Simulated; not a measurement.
# Trilayer PtTeSe: surface electronic structure, part 2 of 3

Wanted: the bands by layer, the work function or ionisation potential, and valence spectra of trilayer PtTeSe.

DFT, PBEsol, plane-wave PAW, default files, scalar-relativistic (the session's first sound run).

So far, work function, upper face (eV): step 3 (relaxing the atoms) 4.21.

### Step 4. Bands by layer

This is the main run. States are solved along the surface zone's path and weighed by where they lie along the normal, since photoemission sees the top layers.

File input.yaml:

```yaml
crystal:
  lattice:
    - [3.907667407, 3.0e-10, 0.0]
    - [-1.9538337037, 3.3841392439, 0.0]
    - [0.0, 0.0, 28.3438341253]
  atoms:
    - { symbol: Te, position: [0.0, 0.0, 0.7136556502] }
    - { symbol: Pt, position: [0.3333333333, 0.6666666667, 0.6648052992] }
    - { symbol: Se, position: [0.6666666667, 0.3333333333, 0.6219726448] }
    - { symbol: Te, position: [0.0, 0.0, 0.5454676371] }
    - { symbol: Pt, position: [0.3333333333, 0.6666666667, 0.4975552201] }
    - { symbol: Se, position: [0.6666666667, 0.3333333333, 0.4547878769] }
    - { symbol: Te, position: [0.0, 0.0, 0.3775978571] }
    - { symbol: Pt, position: [0.3333333333, 0.6666666667, 0.3306665243] }
    - { symbol: Se, position: [0.6666666667, 0.3333333333, 0.2871180094] }
kpoints:
  mp_grid: { grid: [12, 12, 1] }
scf:
  occupations: { method: fermi_dirac, width: 0.05 }
  n_extra_bands: 12
hamiltonian:
  xc: pbesol
  pseudopotentials: { kind: paw }
output:
  forces: true
  write_potential: true
  volumetric_format: []
  dos:
    projected: true
    de: 0.05
    e_range: [-30, 12]
    method: { smearing: { sigma: 0.15, scheme: gaussian } }
  eigenstates:
    kpoints:
      - [0.33333333, 0.33333333, 0.0]
      - [0.31666667, 0.31666667, 0.0]
      - [0.3, 0.3, 0.0]
      - [0.28333333, 0.28333333, 0.0]
      - [0.26666667, 0.26666667, 0.0]
      - [0.25, 0.25, 0.0]
      # [... 40 more points ...]
      - [0.36666667, 0.26666667, 0.0]
      - [0.35, 0.3, 0.0]
    e_range: [-8.0, 4.0]
    unfold:
      supercell_matrix: [[1, 0, 0], [0, 1, 0], [0, 0, 1]]
      layers:
        axis: 3
        edges: [0.145994, 0.356165, 0.43012, 0.570654, 0.643389, 0.854779]
efield:
  axis: 3
  dipole_correction: true
```

The run is started by

```sh
dft run input.yaml --threads 4 --pin off --max-ram 14336MiB --backend cpu --events-out ev --progress --plain --runs-dir out
```

Numbers of over 12 decimals in the logs are rounded to 6 here.

The program printed:

```text
[...]
Crystal: 9 atoms, lattice volume = 374.821 Å³
Basis set: ecut = 420 eV, 7427 PW (Γ), exchange–correlation on 54×54×384 points (8 copies of the dense FFT grid, shifted against one another)
Bands: 87, of which v1, the nominal top of the filled ones, is band 75 counted from 1 (74 counted from 0)
Symmetry: 6 space group operations
[...]
k-points: 19 of 144 (time reversal used)
[...]
SCF iter   1: F=—  HF=-74131.881782 eV  |F-HF|=—  |Δ(HF+E_count)|=         —  Δρ=4.23e-3  dr2=1.60e-1  ethr=1.77e-3  p=0.070 e·Å  D=3.40e-2 V/Å  ΔV_dip=-0.96 eV  dr2_dipole=4.05e-2  V_vac-E_F(+/−)=4.29/5.25 eV  ⟨swp⟩=8.6  Hψ=6897  notcnv=0  defer=15
[...]
SCF iter   8: F=-74131.855227 eV  HF=-74131.855227 eV  |F-HF|=1.11e-8  |Δ(HF+E_count)|=   3.39e-7  Δρ=3.06e-6  dr2=7.06e-8  ethr=6.67e-11  p=0.071 e·Å  D=3.44e-2 V/Å  ΔV_dip=-0.97 eV  dr2_dipole=1.97e-9  V_vac-E_F(+/−)=4.21/5.18 eV  ⟨swp⟩=19.7  Hψ=13457  notcnv=0
SCF 1 converged in 8 iterations: F = -74131.855227 eV  dr2 = 7.06e-8
[...]
efield: sawtooth ramp at fractional position 0.9504 (kept from the solve that this one continues, or follows in the run), width 0.1000; the density the first Hamiltonian is built on has a dipole p = 0.071 e·Å; the dipole correction subtracts the counter field D = 3.44e-2 V/Å, which shifts the + side's vacuum level by -0.97 eV against the − side's; the planar-averaged density in the ramp window peaks in size at 4.0e-6 e/Å³
[...]
SCF converged after 8 iterations
Free energy (F): -74131.855227 eV
[...]
Internal energy: -74131.831783 eV  (E = F + TS)
E sigma→0 (E₀):  -74131.843505 eV
Entropy (-TS):   -0.023444 eV (-2.605 meV/atom)
Fermi energy:    4.995264 eV
Dipole field:    D = 0.034312 V/Å  (p = 0.071073 e·Å, saw-weighted, corrected)
Work function:   Φ+ = 4.2078 eV   Φ− = 5.1803 eV
[...]
--- Forces (eV/Å), atoms counted from 1 ---
  atom   1  Te     0.00000000    -0.00000000     0.13203424
  atom   2  Pt    -0.00000000     0.00000000     0.10062348
  atom   3  Se    -0.00000000     0.00000000     0.06062909
  atom   4  Te     0.00000000     0.00000000     0.01545545
  atom   5  Pt     0.00000000    -0.00000000    -0.00935674
  atom   6  Se    -0.00000000    -0.00000000    -0.00451853
  atom   7  Te     0.00000000    -0.00000000    -0.09157185
  atom   8  Pt     0.00000000    -0.00000000    -0.10572032
  atom   9  Se     0.00000000    -0.00000000    -0.09758388
  max |Σ_I F_I| component: 9.06e-6 eV/Å
--- Band table (eV; the first three rows and the last of 19) ---
  k-point 0: bands = [... 71 lower, 4.3468, 4.3468, 4.4588, 5.6534, 6.2212, 6.2212, 6.8858, 6.8858, ... 8 higher]
  k-point 1: bands = [... 71 lower, 4.2249, 4.3282, 4.9158, 5.3533, 6.0758, 6.1945, 6.4358, 6.7997, ... 8 higher]
  k-point 2: bands = [... 71 lower, 4.1616, 4.2053, 4.3287, 5.0334, 5.8363, 5.8456, 6.0357, 6.6369, ... 8 higher]
  k-point 18: bands = [... 71 lower, 2.7850, 2.9154, 3.1717, 3.3535, 4.7017, 5.5479, 5.8515, 6.4767, ... 8 higher]
```

It took 72 s on 4 threads of Arm Neoverse V2, shared host; peak memory 1.7 GiB.

This step gave:

* free energy: -74131.8552 eV
* energy at zero smearing: -74131.8435 eV
* zero of energy: Fermi level
* share of occupied states in no projected shell: 0.0111 of the occupied states in the window
* DOS at the Fermi level: 2.955 states/eV/cell

A(k,E), total over k along the path and E. Zero: Fermi level.

Ten even steps from '0' (0.2 eV⁻¹) to '9' (12.3 eV⁻¹), each cell a mean:
```
111111222222222111111111121111
111111013332112321111223211111
111211221122222321111111121111
111123211111110122111222221111
001110111120001111111000001100
110000112111111111110000000011
000011122233333332101100000000
001111323333433233311011111100
221123344433333444322110122222
443333322111111112343211111234
344332210133333210134433223543
223443222210001232224666554322
234433321112221112334589986432
642222234566666543344443444456
665433345310001344433332333356
113444332111111122222222234321
122344432110001123433233333321
233324444444444445544333322332
432333223455555432232111111234
334432222211111222222210001233
111000000000000000011122222211
000000000000000000000011110000
```
Columns: k along the path (Å⁻¹) from 0 to 2.54; rows upwards: E (eV) from -7.7 to 2.13.

A(k,E), top over k along the path and E. Zero: Fermi level.

Ten even steps from '0' (0.04 eV⁻¹) to '9' (3.74 eV⁻¹), each cell a mean:
```
000000110112331100000000111000
110000002232122211111122101111
011210111112223321111111221000
111123211210000122111222222111
001210111110001000111000001210
221000011100000101100000000012
000000011000100011000000000000
000011212222222222110000000000
111112344322122344311100011111
332223321111111112342100011233
443332100023332000123311233444
112331002210001221013565433211
124444331000000012333479975321
431111112467776432233433333344
765322345421011343332211133467
113454321100000112111333344321
001223321100000112343222212200
343334443222222234543322222233
321122224566666543221111111123
222221111111111111111100000122
000000000000000000001111122210
000000000000000000000001100000
```
Columns: k along the path (Å⁻¹) from 0 to 2.54; rows upwards: E (eV) from -7.7 to 2.13.

A(k,E), middle over k along the path and E. Zero: Fermi level.

Ten even steps from '0' (0.06 eV⁻¹) to '9' (4.49 eV⁻¹), each cell a mean:
```
111112221221111011111000121111
000010013221112210000111100000
000000111112222221000100111100
111122100111110012111222211111
000100110110001100111000001100
000000012101011100110000000000
000000011001111111000100000000
000001211222222112200001111000
111113233333433443211000011111
332332232111111113332100000123
333222210023332100133221123443
113332112310001221123543343211
234443331000000012333579975422
431122222467776432234444433445
654322235421011344433222221246
012333332111111121111100012210
001223331100000122221122234200
122223222211111223444333321231
432232223456665432222211122234
333443333321112233221100001133
222100000000000000011111112322
000000000000000000000122211000
```
Columns: k along the path (Å⁻¹) from 0 to 2.54; rows upwards: E (eV) from -7.7 to 2.13.

A(k,E), bottom over k along the path and E. Zero: Fermi level.

Ten even steps from '0' (0.03 eV⁻¹) to '9' (3.12 eV⁻¹), each cell a mean:
```
111111112222222111111111221111
221221112221012311112233322222
112222221111011121112100011211
211012111001110011111111100112
000000011110001111100000000000
000001222112221112210000000000
000121135666666774101100000000
012212443223232224521011111110
532224332112221223343211124445
443443210011111001234321232244
234321101221112220113555323422
233444443100000023344578865332
344322111136664211123577875543
864443457874446775555322245568
445444442100000123323445543344
112344432211111122343211124311
555555643211111234654444433345
222223357899999875322211112222
321232111122222111122100000123
122100111100000111111210011221
000000000000000000000012211000
000000000000000000000000000000
```
Columns: k along the path (Å⁻¹) from 0 to 2.54; rows upwards: E (eV) from -7.7 to 2.13.

Peaks of A(k,E) at the labelled points: for each region the eleven nearest the zero at most, each over 6 % of that point's highest, and the highest may be left out; weight and spread sum the levels within three half widths or 0.3 eV, so near peaks share levels. Peaks of the spectral function, the first 40 of 109 rows:

```csv
point,weight on,E (eV),A (1/eV),weight near the peak,rms spread of levels (eV)
K,total,-2.88,4.41,2,0.143
K,total,-2.56,6.723,2,0.04
K,total,-2.2,8.47,3,0.065
K,total,-1.82,4.992,3,0.18
K,total,-1.66,4.527,2,0.091
K,total,-0.3,3.366,1,0
K,total,0.56,3.654,2,0.152
K,total,0.86,3.673,1,0
K,total,1.48,3.484,1,0
K,total,2.02,3.486,1,0
K,top,-3.34,0.469,0.056,0
K,top,-2.88,1.05,0.542,0.14
K,top,-2.56,2.206,0.69,0.039
K,top,-2.22,2.509,0.754,0.042
K,top,-1.82,1.078,0.36,0.12
K,top,-0.3,1.876,0.579,0
K,top,0.56,0.597,0.372,0.149
K,top,0.86,0.807,0.223,0
K,top,1.48,0.999,0.298,0
K,top,2.02,0.327,0.08,0
K,middle,-3.32,0.947,0.197,0
K,middle,-2.56,2.762,0.898,0.039
K,middle,-2.2,2.268,0.857,0.07
K,middle,-1.82,1.365,0.817,0.168
K,middle,-0.3,0.769,0.224,0
K,middle,0.56,1.259,0.639,0.151
K,middle,0.86,1.048,0.283,0
K,middle,1.48,0.388,0.09,0
K,middle,2.02,1.296,0.38,0
K,bottom,-4.02,4.566,1.943,0.134
K,bottom,-3.32,2.118,0.589,0
K,bottom,-2.88,1.277,0.408,0.118
K,bottom,-2.58,0.752,0.141,0.038
K,bottom,-2.2,2.143,0.763,0.063
K,bottom,-1.64,2.763,1.023,0.078
K,bottom,0.56,1.191,0.593,0.15
K,bottom,0.86,0.968,0.255,0
K,bottom,1.48,1.238,0.364,0
K,bottom,2.02,0.983,0.284,0
Γ,total,-3.66,8.207,6,0.125
```

The DOS has structure finer than the step of the table below, so its rows give means over 1 eV, whole bins alone (the curve runs from -17.1 to 4.33 eV). Peaks (eV: height): total -12.0: 10.6, -5.6: 11.7, -4.1: 14.3, -3.4: 12.4; Pt 5d -5.6: 6.08, -4.1: 9.85, -3.5: 9.77, 1.0: 1.61; Se 4p -6.6: 2.29, -5.6: 2.61, -4.2: 2.18, -1.7: 3.14; Te 5p -6.6: 2.34, -1.7: 2.60, 1.0: 2.41, 1.8: 2.49; Te 5s -12.0: 8.00.

* holds the states left over by the projection beside any projected weight of its own. DOS against E, zero at the Fermi level; means over each step; 7 of 9 lines; values in states/eV/cell:

```
E (eV)   total    Pt 5d    Se 4p   Te 5p    Te 5s    Pt 6s    Se 4s
   -16  5.7e-4        0        0  8.9e-6   1.1e-4   1.7e-4   2.8e-4
   -15   0.960   0.0102   0.0103  0.0376    0.140    0.200    0.561
   -14    3.65    0.158   0.0377   0.144    0.217    0.297     2.79
   -13    1.87   0.0938   0.0466  0.0353    0.368    0.115     1.20
   -12    5.44    0.466    0.162  0.0642     4.02    0.179    0.522
   -11  0.0810  0.00331  0.00146  6.2e-4   0.0484  0.00151   0.0252
   -10       0        0        0       0        0        0        0
    -9       0        0        0       0        0        0        0
    -8  0.0684   0.0130   0.0207  0.0218   8.1e-4   0.0112   5.2e-4
    -7    4.13    0.978     1.26    1.27   0.0655    0.480   0.0455
    -6    8.79     4.03     2.22    2.00    0.109    0.282   0.0754
    -5    8.03     4.15     1.62    1.57    0.173    0.272    0.139
    -4    10.6     7.34     1.46    1.20    0.142    0.202    0.125
    -3    9.52     5.98     1.39    1.45    0.152    0.325   0.0908
    -2    7.57     2.47     2.48    2.21   0.0978   0.0631   0.0639
    -1    4.39    0.747     1.90    1.48   0.0538   0.0296   0.0328
     0    2.75    0.708    0.802   0.984   0.0664   0.0262   0.0696
     1    5.19     1.33     1.45    1.93   0.0997   0.0768   0.0768
     2    4.82     1.02     1.52    1.93   0.0388   0.0679   0.0323
     3   0.457   0.0429   0.0866  0.0954  0.00594   0.0677  0.00466
```

This run's widths, added to any smearing of the DOS itself: Gaussian 0.15 eV, Lorentzian 0.2 eV plus 0.05 an eV of depth. The intensity by binding energy, zero at the Fermi level; values in % of the maximum within 13 eV:

```csv
binding energy (eV),21.2 eV,40.8 eV,1486.7 eV,5414.7 eV,9251.7 eV
-1.0,2.08,1.13,1.48,1.50,1.59
-0.5,3.42,1.69,2.25,2.27,2.40
0.0,16.0,6.61,8.79,8.60,9.17
0.5,23.3,6.76,12.7,12.8,13.8
1.0,44.1,12.0,23.1,23.0,24.6
1.5,71.7,24.2,38.6,37.7,39.5
2.0,80.1,37.2,49.3,48.2,49.7
2.5,83.6,49.8,58.8,57.9,59.3
3.0,85.1,64.5,75.8,77.4,79.1
3.5,96.7,98.8,98.3,97.8,97.5
4.0,92.7,83.5,93.0,94.5,95.0
4.5,92.1,78.2,80.1,79.3,80.5
5.0,74.2,54.1,61.1,61.8,64.0
5.5,89.2,61.1,71.0,71.3,73.2
6.0,87.4,58.5,63.0,61.0,62.3
6.5,63.8,31.4,42.0,41.5,44.0
7.0,40.5,17.3,24.8,24.9,27.3
7.5,16.6,7.39,10.6,10.8,12.0
8.0,6.72,3.53,4.92,5.17,5.86
8.5,3.84,2.26,3.26,3.58,4.24
9.0,2.59,1.68,2.63,3.07,3.84
9.5,1.91,1.38,2.47,3.08,4.09
10.0,1.48,1.27,2.71,3.62,5.08
10.5,1.18,1.36,3.60,5.13,7.55
11.0,0.974,1.95,6.34,9.51,14.5
11.5,-,4.35,15.9,24.4,37.9
12.0,-,7.04,27.5,42.6,66.3
12.5,-,4.03,18.3,28.6,44.5
13.0,-,2.28,13.5,22.0,34.1
13.5,-,2.41,15.1,23.9,36.4
14.0,-,3.20,18.8,28.4,42.5
14.5,-,2.18,13.5,20.2,30.4
15.0,-,1.21,7.65,11.5,17.4
15.5,-,0.694,3.85,5.79,8.70
16.0,-,0.464,2.15,3.20,4.77
16.5,-,0.352,1.42,2.08,3.08
17.0,-,0.287,1.04,1.50,2.21
```

Maxima picked by a test of local sharpness, so broad peaks and shoulders can be missing; peaks within 0.45 eV of a curve's cut are left out. Valence peaks, by row:

```csv
photon energy (eV),binding energy (eV),height (% of the maximum within 13 eV),main shell,its share (%)
21.2,5.75,93.76,Pt 5d,45.38
21.2,4.2,100,Pt 5d,62.33
21.2,3.4,98.59,Pt 5d,70.32
21.2,2.5,83.72,Pt 5d,38.57
21.2,1.85,80.77,Te 5p,38.81
40.8,11.95,7.134,Pt 5d,66.36
40.8,5.75,65.81,Pt 5d,93.26
40.8,4.2,88.55,Pt 5d,96.3
40.8,3.45,100,Pt 5d,97.44
40.8,0.15,7.968,Pt 5d,79.25
1487,13.95,18.92,Se 4s,74.94
1487,12,27.7,Te 5s,67.35
1487,5.65,72.39,Pt 5d,74.81
1487,4.15,95.9,Pt 5d,84.87
1487,3.4,100,Pt 5d,88.45
5415,13.95,28.64,Se 4s,76.83
5415,12,42.88,Te 5s,73.11
5415,5.6,71.96,Pt 5d,75
5415,4.1,96.88,Pt 5d,84.83
5415,3.4,100,Pt 5d,87.72
9252,13.95,42.88,Se 4s,77.59
9252,12,66.74,Te 5s,77.38
9252,5.55,73.67,Pt 5d,70.51
9252,4.1,97.55,Pt 5d,81.25
9252,3.4,100,Pt 5d,84.3
```

The planar mean, electrostatic potential oscillates, so the rows of the table below give means over windows of 1 Å about each position, cut where the curve ends. Its maxima inside the range that stand out by 2 % of the span (Å: eV): 2.8: 5.18, 10.8: -0.0107, 11.8: 0.464, 15.5: -0.125, 16.7: 0.208, 20.2: -0.0556. Its minima: 9.4: -12.2, 11.2: -2.58, 14.2: -12.4, 16.1: -2.81, 18.9: -12.3, 20.8: -2.63.

From the Fermi level. Table of planar mean, electrostatic potential by z; means over each step:

```
z (Å)  planar mean, electrostatic potential (eV)
    0                                       4.78
    1                                       5.03
    2                                       5.18
    3                                       5.18
    4                                       5.18
    5                                       5.17
    6                                       5.07
    7                                       3.19
    8                                      -2.60
    9                                      -9.83
   10                                      -8.06
   11                                      -1.37
   12                                     -0.790
   13                                      -4.66
   14                                      -11.5
   15                                      -5.32
   16                                      -1.58
   17                                      -1.52
   18                                      -6.59
   19                                      -11.3
   20                                      -2.86
   21                                     -0.700
   22                                       3.63
   23                                       4.17
   24                                       4.20
   25                                       4.21
   26                                       4.21
   27                                       4.26
   28                                       4.52
```

Shapes are the site's partial DOS without matrix elements, which overweights lines from ligand s bands. Intensity against emission energy less the core level's binding energy, zero at the Fermi level; read off at these points; values in % of the unpolarised maximum:

| emission energy less the core level's binding energy (eV) | Pt L-beta5 | Se K-beta valence | Se K-beta valence, E along x | Se K-beta valence, E along y | Se K-beta valence, E along z | Se L3-N1 |
| --- | --- | --- | --- | --- | --- | --- |
| -17.0 | 6.46 | 2.66 | 2.59 | 2.59 | 2.78 | 10.6 |
| -16.0 | 7.77 | 3.36 | 3.24 | 3.24 | 3.59 | 22.8 |
| -15.0 | 9.47 | 4.42 | 4.18 | 4.18 | 4.91 | 57.2 |
| -14.0 | 11.6 | 5.89 | 5.39 | 5.39 | 6.88 | 98.6 |
| -13.0 | 14.0 | 7.72 | 6.97 | 6.97 | 9.23 | 78.5 |
| -12.0 | 16.9 | 9.47 | 8.86 | 8.86 | 10.7 | 43.3 |
| -11.0 | 20.5 | 10.8 | 10.6 | 10.6 | 11.1 | 20.6 |
| -10.0 | 25.8 | 13.8 | 14.1 | 14.1 | 13.3 | 9.68 |
| -9.0 | 34.0 | 21.0 | 21.8 | 21.8 | 19.4 | 5.91 |
| -8.0 | 46.1 | 36.8 | 38.6 | 38.6 | 33.1 | 4.75 |
| -7.0 | 62.3 | 63.8 | 67.5 | 67.5 | 56.4 | 5.66 |
| -6.0 | 80.1 | 86.9 | 92.9 | 92.9 | 74.9 | 7.46 |
| -5.4 | 89.4 | 92.1 | 97.6 | 97.6 | 81.1 | 8.74 |
| -5.0 | 94.4 | 92.7 | 96.9 | 96.9 | 84.4 | 9.34 |
| -4.0 | 100.0 | 91.3 | 92.5 | 92.5 | 88.8 | 8.90 |
| -3.0 | 93.7 | 94.6 | 94.2 | 94.2 | 95.3 | 7.01 |
| -2.0 | 78.1 | 99.9 | 95.5 | 95.5 | 108 | 5.38 |
| -1.0 | 59.7 | 83.8 | 76.0 | 76.0 | 98.5 | 3.67 |
| 0.0 | 43.6 | 50.9 | 44.5 | 44.5 | 62.6 | 2.23 |
| 1.0 | 31.5 | 26.8 | 23.7 | 23.7 | 32.3 | 1.12 |

Window up to 4.3 eV. Shell moments, by row:

| element | shell | occupied states an atom | centre of occupied part (eV) | rms width of occupied part (eV) | centre up to the window's top (eV) | rms width up to the window's top (eV) |
| --- | --- | --- | --- | --- | --- | --- |
| Te | 5s | 1.867 | -11.04 | 3.01 | -10.51 | 3.897 |
| Te | 5p | 3.953 | -4.028 | 2.525 | -2.362 | 3.37 |
| Pt | 6s | 0.8213 | -7.82 | 4.286 | -3.885 | 6.476 |
| Pt | 6p* | 0.2773 | -3.318 | 2.451 | 1.693 | 3.36 |
| Pt | 5d | 8.867 | -4.302 | 1.968 | -3.733 | 2.53 |
| Se | 4s | 1.896 | -12.65 | 3.067 | -12.17 | 3.965 |
| Se | 4p | 4.317 | -3.898 | 2.389 | -2.586 | 3.197 |

Shapes are the site's partial DOS without matrix elements, which overweights lines from ligand s bands. Emission peaks, by row:

```csv
line,energy (eV),height (%)
Pt L-beta5,-4,100
Se K-beta valence,-5.05,92.75
Se K-beta valence,-2.1,100
"Se K-beta valence, E along x",-5.35,97.69
"Se K-beta valence, E along x",-2.35,96.58
"Se K-beta valence, E along y",-5.35,97.69
"Se K-beta valence, E along y",-2.35,96.58
"Se K-beta valence, E along z",-1.8,109.1
Se L3-N1,-13.8,100
```

Recipe: projected DOS times atomic cross section and asymmetry factor (linear light, 0° from the polarisation), occupied states only, Fermi edge at 300 K, a Lorentzian width of 0.2 eV growing by 0.05 eV per eV of binding energy, and a resolution of 0.15 eV. Each atom is damped by exp[−depth/(λ cos θ)], θ = 60° from the normal, λ from the universal curve. Curves are cut 10 eV under the photon energy, above any shell that the free atom's threshold puts out of reach, or at the lower edge of the window: 11.2 eV at 21.2 eV, 17.1 eV at 40.8 eV, 17.1 eV at 1486.7 eV, 17.1 eV at 5414.7 eV and 17.1 eV at 9251.7 eV. A star in tables and legends marks shells that hold the states left over by the projection (1.1 % of the filled ones), a stand-in for orbitals that the files don't project on. Matrix elements of the solid and inelastic losses aren't modelled, nor non-dipole terms, which matter above 3 keV.

How the area divides among the shells (%):

| shell | 21.2 eV | 40.8 eV | 1486.7 eV | 5414.7 eV | 9251.7 eV |
| --- | --- | --- | --- | --- | --- |
| Te 5s | 0.0 | 1.0 | 7.5 | 11.6 | 16.8 |
| Te 5p | 29.2 | 5.4 | 10.8 | 11.0 | 11.2 |
| Pt 6s | 0.1 | 0.0 | 0.9 | 1.8 | 3.0 |
| Pt 5d | 43.5 | 91.2 | 63.5 | 58.4 | 49.2 |
| Se 4s | 0.0 | 0.5 | 7.6 | 11.2 | 15.0 |
| Se 4p | 27.0 | 1.8 | 9.6 | 5.8 | 4.6 |

Cross sections used, in Mb an electron:

```
shell  21.2 eV  40.8 eV  1486.7 eV  5414.7 eV  9251.7 eV
Te 5s    0.034    0.053     8.4e-4     7.4e-5     2.5e-5
Te 5p      1.4     0.15     6.2e-4     3.9e-5     9.8e-6
Pt 6s    0.067    0.012     2.6e-4     2.9e-5     1.1e-5
Pt 5d      3.6      3.1     0.0022     1.1e-4     2.2e-5
Se 4s        -    0.075     0.0011     8.1e-5     2.4e-5
Se 4p      2.0     0.14     6.9e-4     2.4e-5     4.9e-6
```

[end of part 2 of 3]

[Logs are printed without paths, hosts, clocks, repeated set-up lines and the standing remarks that a program may print on its own settings, such as how far it seeks lower states.]

[Hosts, paths, dates, database ids (printed as entryN), source tags and the programs' standing remarks are cut or masked in the printed files.]

[Maps of the electrostatic potential energy from the program leave out the sawtooth potential of an applied field or a dipole correction, so their vacuum need not be flat; work functions include it.]
